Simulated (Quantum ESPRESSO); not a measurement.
# Li2O (Fm-3m): phonons by level of theory, part 2 of 3

Wanted: the same phonon run on Li2O (Fm-3m) at several levels.

Quantum ESPRESSO 7.5; DFT LDA, scalar-relativistic, plane waves, PseudoDojo norm-conserving pseudopotentials.

So far, mean static dielectric tensor (ions relaxed, fixed cell): step 6 (modes with the sum rule) 6.89; step 11 (PBE PseudoDojo norm-conserving, cell volume +9.0 %) 7.76; step 18 (PBE D3(BJ) GBRV ultrasoft, cell volume +2.1 %, cutoff 45 Ry) 6.84.

## (20) Check by a frozen phonon, PBE+D3(BJ), GBRV ultrasoft

The input, frozen.in:

```
&control
   calculation = 'scf'
   prefix = 'x'
   outdir = './tmp'
   pseudo_dir = './pseudo'
   tprnfor = .true.
/
&system
   ibrav = 2
   celldm(1) = 8.54579756
   nat = 3
   ntyp = 2
   ecutwfc = 45.0
   ecutrho = 270.0
   occupations = 'fixed'
   nbnd = 8
   vdw_corr = 'grimme-d3'
   dftd3_version = 4
   dftd3_threebody = .false.
/
&electrons
   conv_thr = 1.0d-11
   mixing_beta = 0.7
   electron_maxstep = 100
/
ATOMIC_SPECIES
 Li      6.9400  Li.upf
 O      15.9990  O.upf
ATOMIC_POSITIONS crystal
 Li     0.753316939   0.746683061   0.746683061
 Li     0.253316939   0.246683061   0.246683061
 O     -0.002877889   0.002877889   0.002877889
K_POINTS automatic
 12 12 12 0 0 0
```

Launch:

```
$ OMP_NUM_THREADS=1 mpirun -n 4 pw.x -nk 4 -in frozen.in > frozen.out
```

Elapsed: 5.7 s, on 4 MPI ranks of Arm Neoverse V2, shared host.

This step gave:

```
gap on the k-mesh              : 5.124 eV
frequency from the forces      : 481.3 cm⁻¹
frequency from linear response : 481.6 cm⁻¹
```

The forces give 481.3 cm⁻¹ against 481.6 cm⁻¹ from linear response after the sum rule and 481.2 cm⁻¹ before it.

## (21) Relaxation, Wu-Cohen GGA, GBRV ultrasoft

The potential files stay those of the level before; they were made for another functional, which input_dft overrides.

This step: DFT Wu-Cohen GGA, scalar-relativistic, plane waves, GBRV ultrasoft pseudopotentials (Quantum ESPRESSO 7.5).

The input, relax.in:

```
&control
   calculation = 'vc-relax'
   prefix = 'x'
   outdir = './tmp'
   pseudo_dir = './pseudo'
   tprnfor = .true.
   tstress = .true.
   forc_conv_thr = 2.0d-05
   etot_conv_thr = 1.0d-07
   nstep = 40
/
&system
   ibrav = 2
   celldm(1) = 8.48694085
   nat = 3
   ntyp = 2
   ecutwfc = 54
   ecutrho = 324.0
   input_dft = 'wc'
   occupations = 'fixed'
   nbnd = 8
/
&electrons
   conv_thr = 1.0d-11
   mixing_beta = 0.7
   electron_maxstep = 100
/
&ions
/
&cell
   press_conv_thr = 0.2
/
ATOMIC_SPECIES
 Li      6.9400  Li.upf
 O      15.9990  O.upf
ATOMIC_POSITIONS crystal
 Li     0.750000000   0.750000000   0.750000000
 Li     0.250000000   0.250000000   0.250000000
 O      0.000000000   0.000000000   0.000000000
K_POINTS automatic
 10 10 10 0 0 0
```

Launch:

```
$ OMP_NUM_THREADS=1 mpirun -n 4 pw.x -nk 4 -in relax.in > relax.out
```

Elapsed: 15 s, on 4 MPI ranks; 59 s of CPU time.

The steps of the relaxation:

```tsv
step	energy less that of the first step (eV)	largest force (eV/Å)	pressure (GPa)	volume (Å³)
1	0.0000	0.0000	6.19	22.65
2	-0.0207	0.0000	3.05	23.37
3	-0.0282	0.0000	0.26	24.12
4	-0.0283	0.0000	0.01	24.19
5	-0.0283	0.0000	0.00	24.19
6	-0.0299	0.0000	0.02	24.19
```

```tsv
conventional cell, symmetrised	before	after	change
a (Å)	4.491	4.591	+2.2 %
b (Å)	4.491	4.591	+2.2 %
c (Å)	4.491	4.591	+2.2 %
volume (Å³/atom)	7.55	8.06	+6.8 %
```

Final coordinates:

```
Li O
1.0
    -2.29556    0.00000    2.29556
     0.00000    2.29556    2.29556
    -2.29556    2.29556    0.00000
Li O
2 1
Direct
  0.75000 0.75000 0.75000
  0.25000 0.25000 0.25000
  0.00000 0.00000 0.00000
```

Read from the output:

```
volume per atom   : 8.064 Å³
pressure          : 0.02200 GPa
gap on the k-mesh : 4.888 eV
```

The volume changes by +6.8 % from the cell with which this run began.

## (22) Self-consistent run for the response, Wu-Cohen GGA, GBRV ultrasoft

The input, scf.in:

```
&control
   calculation = 'scf'
   prefix = 'x'
   outdir = './tmp'
   pseudo_dir = './pseudo'
   tprnfor = .true.
   tstress = .true.
/
&system
   ibrav = 2
   celldm(1) = 8.67596408
   nat = 3
   ntyp = 2
   ecutwfc = 45.0
   ecutrho = 270.0
   input_dft = 'wc'
   occupations = 'fixed'
   nbnd = 8
/
&electrons
   conv_thr = 1.0d-12
   mixing_beta = 0.7
   electron_maxstep = 100
/
ATOMIC_SPECIES
 Li      6.9400  Li.upf
 O      15.9990  O.upf
ATOMIC_POSITIONS crystal
 Li     0.750000000   0.750000000   0.750000000
 Li     0.250000000   0.250000000   0.250000000
 O      0.000000000   0.000000000   0.000000000
K_POINTS automatic
 12 12 12 0 0 0
```

Launch:

```
$ OMP_NUM_THREADS=1 mpirun -n 4 pw.x -nk 4 -in scf.in > scf.out
```

Wall time 4.1 s (4 MPI ranks).

This step gave:

```yaml
pressure: 0.09100 GPa
gap_on_the_k_mesh: 4.889 eV
```

## (23) Zone-centre response, Wu-Cohen GGA, GBRV ultrasoft

It starts from a fresh copy of the ground state of step 22.

The input, ph.in:

```
phonons
&inputph
   prefix = 'x'
   outdir = './tmp'
   fildyn = 'g.dyn'
   tr2_ph = 1.0d-18
   epsil = .true.
/
0.000000000000 0.000000000000 0.000000000000
```

Launch:

```
$ OMP_NUM_THREADS=1 mpirun -n 4 ph.x -nk 4 -in ph.in > ph.out
```

It took 69 s on 4 MPI ranks; 4.6 min of CPU time.

This step gave:

```
miss of the charge sum rule                                       : 0.02031 e
largest acoustic frequency at the zone centre before the sum rule : 5.47 cm⁻¹
highest optical zone-centre mode (no LO-TO term)                  : 533.6 cm⁻¹
lowest optical zone-centre mode                                   : 441.8 cm⁻¹
mean high-frequency dielectric constant                           : 2.941
largest Born charge in size (third of the trace)                  : 1.799 e
```

Born charge (rows field, columns displacement), before the sum rule (e), principal values of the symmetric part by kind of site:

```tsv
atom	atoms with these values	low	middle	high	mean
Li1	2	0.89	0.89	0.89	0.89
O3	1	-1.80	-1.80	-1.80	-1.80
```

In full for O3:

```
-1.80  0.00  0.00
 0.00 -1.80  0.00
 0.00  0.00 -1.80
```

The acoustic modes at Γ come out as far as 5.5 cm⁻¹ from zero, where they should vanish, a small numerical error; the Born charges miss their sum rule by 0.020 e, which is fair.

## (24) Modes with the sum rule, Wu-Cohen GGA, GBRV ultrasoft

The input, dynmat.in:

```
&input
   fildyn = 'g.dyn'
   asr = 'simple'
   fileig = 'dynmat.eig'
   lperm = .true.
/
```

Launch:

```
$ dynmat.x -in dynmat.in > dynmat.out
```

Elapsed: 0.47 s, on 1 thread.

Read from the output:

```yaml
mean_static_dielectric_constant: 7.447
```

Unit eigenvectors of the mass-weighted matrix after the sum rule; no LO-TO term. The modes at Γ (shares of kinetic energy by element, %):

```tsv
mode	frequency (cm⁻¹)	symmetry	Li %	O %
1	0.0	acoustic	46	54
2	0.0	acoustic	46	54
3	0.0	acoustic	46	54
4	441.8	T1u	54	46
5	441.8	T1u	54	46
6	441.8	T1u	54	46
7	533.6	T2g	100	0
8	533.6	T2g	100	0
9	533.6	T2g	100	0
```

With Wu-Cohen GGA and GBRV ultrasoft the highest optical mode lies at 534 cm⁻¹, -5.2 % from the first level, in a cell 6.8 % larger.

## (25) Check by a frozen phonon, Wu-Cohen GGA, GBRV ultrasoft

The input, frozen.in:

```
&control
   calculation = 'scf'
   prefix = 'x'
   outdir = './tmp'
   pseudo_dir = './pseudo'
   tprnfor = .true.
/
&system
   ibrav = 2
   celldm(1) = 8.67596408
   nat = 3
   ntyp = 2
   ecutwfc = 45.0
   ecutrho = 270.0
   input_dft = 'wc'
   occupations = 'fixed'
   nbnd = 8
/
&electrons
   conv_thr = 1.0d-11
   mixing_beta = 0.7
   electron_maxstep = 100
/
ATOMIC_SPECIES
 Li      6.9400  Li.upf
 O      15.9990  O.upf
ATOMIC_POSITIONS crystal
 Li     0.746619558   0.753153908   0.753380442
 Li     0.253380442   0.246846092   0.246619558
 O      0.000000000   0.000000000   0.000000000
K_POINTS automatic
 12 12 12 0 0 0
```

Launch:

```
$ OMP_NUM_THREADS=1 mpirun -n 4 pw.x -nk 4 -in frozen.in > frozen.out
```

The job ended after 32 s (4 MPI ranks).

Read from the output:

* gap on the k-mesh: 4.860 eV
* frequency from the forces: 533.8 cm⁻¹
* frequency from linear response: 533.6 cm⁻¹

The forces give 533.8 cm⁻¹ against 533.6 cm⁻¹ from linear response after the sum rule.

## (26) A frozen mode, Wu-Cohen GGA, GBRV ultrasoft

Changes to frozen.in since step 25:

```diff
@@ -27,5 +27,5 @@
 ATOMIC_POSITIONS crystal
- Li     0.746619558   0.753153908   0.753380442
- Li     0.253380442   0.246846092   0.246619558
- O      0.000000000   0.000000000   0.000000000
+ Li     0.753680266   0.746319734   0.747145916
+ Li     0.253680266   0.246319734   0.247145916
+ O     -0.003193143   0.003193143   0.002476289
 K_POINTS automatic
```

The job ended after 19 s (4 MPI ranks).

Read from the output:

```
gap on the k-mesh              : 4.886 eV
frequency from the forces      : 441.8 cm⁻¹
frequency from linear response : 441.8 cm⁻¹
```

The forces give 441.8 cm⁻¹ against 441.8 cm⁻¹ from linear response after the sum rule.

## (27) Relaxing the cell and atoms, vdW-DF-cx, GBRV ultrasoft

The potential files stay those of the level before; they were made for another functional, which input_dft overrides.

This step: DFT vdW-DF-cx, scalar-relativistic, plane waves, GBRV ultrasoft pseudopotentials (Quantum ESPRESSO 7.5).

Changes to relax.in since step 21:

```diff
@@ -18,3 +18,3 @@
    ecutrho = 324.0
-   input_dft = 'wc'
+   input_dft = 'vdw-df-cx'
    occupations = 'fixed'
```

Launch:

```
$ OMP_NUM_THREADS=1 mpirun -n 4 pw.x -nk 4 -in relax.in > relax.out
```

It took 34 s on 4 MPI ranks.

The steps of the relaxation:

```tsv
step	energy less that of the first step (eV)	largest force (eV/Å)	pressure (GPa)	volume (Å³)
1	0.0000	0.0000	8.72	22.65
2	-0.0408	0.0000	4.24	23.67
3	-0.0560	0.0000	0.49	24.72
4	-0.0562	0.0000	0.03	24.87
5	-0.0562	0.0000	0.00	24.88
6	-0.0586	0.0000	0.03	24.88
```

```tsv
conventional cell, symmetrised	before	after	change
a (Å)	4.491	4.634	+3.2 %
b (Å)	4.491	4.634	+3.2 %
c (Å)	4.491	4.634	+3.2 %
volume (Å³/atom)	7.55	8.29	+9.9 %
```

Final coordinates:

```cif
data_structure
_symmetry_space_group_name_H-M 'P 1'
_symmetry_Int_Tables_number 1
_cell_length_a 3.2768
_cell_length_b 3.2768
_cell_length_c 3.2768
_cell_angle_alpha 60.000
_cell_angle_beta 60.000
_cell_angle_gamma 60.000
_cell_volume 24.88
loop_
_atom_site_label
_atom_site_type_symbol
_atom_site_fract_x
_atom_site_fract_y
_atom_site_fract_z
_atom_site_occupancy
Li1 Li 0.75000 0.75000 0.75000 1
Li2 Li 0.25000 0.25000 0.25000 1
O3 O 0.00000 0.00000 0.00000 1
```

Numbers from this step:

| Quantity | Value |
| --- | --- |
| volume per atom | 8.293 Å³ |
| pressure | 0.02500 GPa |
| gap on the k-mesh | 5.007 eV |

The volume changes by +9.9 % from the cell with which this run began.

## (28) Ground state, vdW-DF-cx, GBRV ultrasoft

Changes to scf.in since step 22:

```diff
@@ -10,3 +10,3 @@
    ibrav = 2
-   celldm(1) = 8.67596408
+   celldm(1) = 8.75722632
    nat = 3
@@ -15,3 +15,3 @@
    ecutrho = 270.0
-   input_dft = 'wc'
+   input_dft = 'vdw-df-cx'
    occupations = 'fixed'
```

Launch:

```
$ OMP_NUM_THREADS=1 mpirun -n 4 pw.x -nk 4 -in scf.in > scf.out
```

Elapsed: 19 s, on 4 MPI ranks; 76 s of CPU time.

Numbers from this step:

```
pressure : 0.09700 GPa
```

## (29) Linear response at Γ, vdW-DF-cx, GBRV ultrasoft

It starts from a fresh copy of the ground state of step 28.

ph.in is that of step 23.

Launch:

```
$ OMP_NUM_THREADS=1 mpirun -n 4 ph.x -nk 4 -in ph.in > ph.out
```

It took 1.7 min on 4 MPI ranks.

This step gave:

```
miss of the charge sum rule                                       : 0.02184 e
largest acoustic frequency at the zone centre before the sum rule : 58.95 cm⁻¹
highest optical zone-centre mode (no LO-TO term)                  : 533.0 cm⁻¹
lowest optical zone-centre mode                                   : 438.5 cm⁻¹
mean high-frequency dielectric constant                           : 2.902
largest Born charge in size (third of the trace)                  : 1.810 e
```

Born charge (rows field, columns displacement), before the sum rule (e), principal values of the symmetric part by kind of site:

```tsv
atom	atoms with these values	low	middle	high	mean
Li1	2	0.89	0.89	0.89	0.89
O3	1	-1.81	-1.81	-1.81	-1.81
```

In full for Li1:

```
0.89 0.00 0.00
0.00 0.89 0.00
0.00 0.00 0.89
```

The acoustic modes at Γ come out as far as 59.0 cm⁻¹ from zero, where they should vanish, a sizeable error of basis and grid or of the response kernel of this functional; the Born charges miss their sum rule by 0.022 e, which is fair.

## (30) Modes with the sum rule, vdW-DF-cx, GBRV ultrasoft

dynmat.in is that of step 24.

Launch:

```
$ dynmat.x -in dynmat.in > dynmat.out
```

Elapsed: 0.47 s, on 1 thread.

This step gave:

```
highest optical zone-centre mode (no LO-TO term) : 526.2 cm⁻¹
lowest optical zone-centre mode                  : 433.8 cm⁻¹
mean static dielectric constant                  : 7.498
```

Unit eigenvectors of the mass-weighted matrix after the sum rule; no LO-TO term. Modes at Γ, with each element's share of the kinetic energy:

```tsv
mode	frequency (cm⁻¹)	symmetry	Li %	O %
1	0.0	acoustic	46	54
2	0.0	acoustic	46	54
3	0.0	acoustic	46	54
4	433.8	T1u	54	46
5	433.8	T1u	54	46
6	433.8	T1u	54	46
7	526.2	T2g	100	0
8	526.2	T2g	100	0
9	526.2	T2g	100	0
```

With vdW-DF-cx and GBRV ultrasoft the highest optical mode lies at 526 cm⁻¹, -6.5 % from the first level, in a cell 9.9 % larger.

## (31) Check by a frozen phonon, vdW-DF-cx, GBRV ultrasoft

The input, frozen.in:

```
&control
   calculation = 'scf'
   prefix = 'x'
   outdir = './tmp'
   pseudo_dir = './pseudo'
   tprnfor = .true.
/
&system
   ibrav = 2
   celldm(1) = 8.75722632
   nat = 3
   ntyp = 2
   ecutwfc = 45.0
   ecutrho = 270.0
   input_dft = 'vdw-df-cx'
   occupations = 'fixed'
   nbnd = 8
/
&electrons
   conv_thr = 1.0d-11
   mixing_beta = 0.7
   electron_maxstep = 100
/
ATOMIC_SPECIES
 Li      6.9400  Li.upf
 O      15.9990  O.upf
ATOMIC_POSITIONS crystal
 Li     0.746141316   0.753858684   0.752615030
 Li     0.253858684   0.246141316   0.247384970
 O      0.000000000   0.000000000   0.000000000
K_POINTS automatic
 12 12 12 0 0 0
```

Launch:

```
$ OMP_NUM_THREADS=1 mpirun -n 4 pw.x -nk 4 -in frozen.in > frozen.out
```

Elapsed: 45 s, on 4 MPI ranks.

Read from the output:

```
gap on the k-mesh              : 4.979 eV
frequency from the forces      : 526.4 cm⁻¹
frequency from linear response : 526.2 cm⁻¹
```

The forces give 526.4 cm⁻¹ against 526.2 cm⁻¹ from linear response after the sum rule and 533.0 cm⁻¹ before it.

## (32) Check by a frozen phonon, vdW-DF-cx, GBRV ultrasoft

Changes to frozen.in since step 31:

```diff
@@ -27,5 +27,5 @@
 ATOMIC_POSITIONS crystal
- Li     0.746141316   0.753858684   0.752615030
- Li     0.253858684   0.246141316   0.247384970
- O      0.000000000   0.000000000   0.000000000
+ Li     0.753236857   0.746763143   0.753236857
+ Li     0.253236857   0.246763143   0.253236857
+ O     -0.002808407   0.002808407  -0.002808407
 K_POINTS automatic
```

Wall time 22 s (4 MPI ranks); 86 s of CPU time.

This step gave:

* gap on the k-mesh: 5.005 eV
* frequency from the forces: 433.8 cm⁻¹
* frequency from linear response: 433.8 cm⁻¹

The forces give 433.8 cm⁻¹ against 433.8 cm⁻¹ from linear response after the sum rule and 438.5 cm⁻¹ before it.

## (33) Relaxation, LDA, JTH PAW

The potential files change with the level, under the same file names as before.

This step: DFT LDA, scalar-relativistic, plane waves, JTH PAW pseudopotentials (Quantum ESPRESSO 7.5).

Changes to relax.in since step 27:

```diff
@@ -16,5 +16,4 @@
    ntyp = 2
-   ecutwfc = 54
-   ecutrho = 324.0
-   input_dft = 'vdw-df-cx'
+   ecutwfc = 60
+   ecutrho = 300.0
    occupations = 'fixed'
```

Launch:

```
$ OMP_NUM_THREADS=1 mpirun -n 4 pw.x -nk 4 -in relax.in > relax.out
```

Run time: 11 s. Hardware: 4 MPI ranks.

Relaxation path:

```tsv
step	energy less that of the first step (eV)	largest force (eV/Å)	pressure (GPa)	volume (Å³)
1	0.0000	0.0000	0.87	22.65
2	-0.0004	0.0000	0.43	22.75
3	-0.0005	0.0000	0.01	22.85
4	-0.0005	0.0000	0.00	22.85
5	-0.0011	0.0000	0.02	22.85
```

```tsv
conventional cell, symmetrised	before	after	change
a (Å)	4.491	4.504	+0.3 %
b (Å)	4.491	4.504	+0.3 %
c (Å)	4.491	4.504	+0.3 %
volume (Å³/atom)	7.55	7.62	+0.9 %
```

The relaxed structure:

```
Li O
1.0
    -2.25214    0.00000    2.25214
     0.00000    2.25214    2.25214
    -2.25214    2.25214    0.00000
Li O
2 1
Direct
  0.75000 0.75000 0.75000
  0.25000 0.25000 0.25000
  0.00000 0.00000 0.00000
```

Numbers from this step:

```
volume per atom   : 7.615 Å³
pressure          : 0.018 GPa
gap on the k-mesh : 4.931 eV
```

The volume changes by +0.9 % from the cell with which this run began.

(Continued in part 3 of 3.)

[Host names and launcher messages were left out of these logs when they were recorded.]

[Logs are printed without paths, hosts, clocks, repeated set-up lines and the standing remarks that a program may print on its own settings, such as how far it seeks lower states.]

[Hosts, paths, dates, database ids (printed as entryN), source tags and the programs' standing remarks are cut or masked in the printed files.]
